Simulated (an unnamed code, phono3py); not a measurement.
```xyz
2
Lattice="0.000 1.954 1.954 1.954 0.000 1.954 1.954 1.954 0.000" Properties=species:S:1:pos:R:3 pbc="T T T" subject="LiH (Fm-3m): lattice thermal conductivity" method="DFT LDA, scalar-relativistic, plane waves, PAW; PAW set soft_1" program="unnamed code" settings_of_one_run="cutoff 420 eV, 8×8×8 k-mesh, fixed occupations, search for lower states off, third order supercell 4×4×4, pair cutoff 2.914 Å, distances inside cutoff 2, atoms in the supercell 128, q-mesh of the transport sums 27×27×27, isotopes natural, dipole term asked on, 8×8×8 q-mesh, PAW set soft 1" cost="6 runs, 11 min in all on 8 threads of Arm Neoverse V2, shared host (the runs of this entry)" notes="The database entry behind the starting cell differs from later determinations by our own check (the deuteride, about 0.2 % short). The program’s warnings: rigid motions undeclared and third order batch solves more supercells. The first rung (54 atoms, cutoff 2.91 Å) gave 27.4 W/(m K) by relaxation time for 0.24 times the cost of the last; the two share the cutoff and differ in supercell or meshes, so the cutoff itself is not tested. A measured thermal conductivity near room temperature is 15 W/m/K (arXiv:1611.05714); the calculated 29.2 W/m/K differs by +95 %. The relaxed cell is 12 % smaller in volume than the database cell, which stiffens most phonons and usually raises κ; no run here tested that. Four-phonon, defect and boundary scattering, which are left out, would lower the calculated value; thermal expansion is left out too. The conductivities include the coherence part between close branches; the shares for grains, isotopes, branches and paths are of the relaxation-time populations alone. Cubic couplings among atoms farther apart than the pair cutoff are dropped, and neither the cutoff nor the q-mesh was shown to be converged here." highest_frequency="1106 cm⁻¹" debye_temperature_from_the_second_moment="1298 K" kappa_at_300_k_relaxation_time="29.18 W/m/K" mean_free_path_at_half_of_kappa="24.6 nm" share_of_kappa_above_the_three_lowest_branches="0.034"
Li    0.000    0.000    0.000
H     1.954    1.954    1.954
```

[Logs are printed without paths, hosts, clocks, repeated set-up lines and the standing remarks that a program may print on its own settings, such as how far it seeks lower states.]

[Hosts, paths, dates, database ids (printed as entryN), source tags and the programs' standing remarks are cut or masked in the printed files.]

[A step with changed settings may run another functional than the one named; its input shows which.]
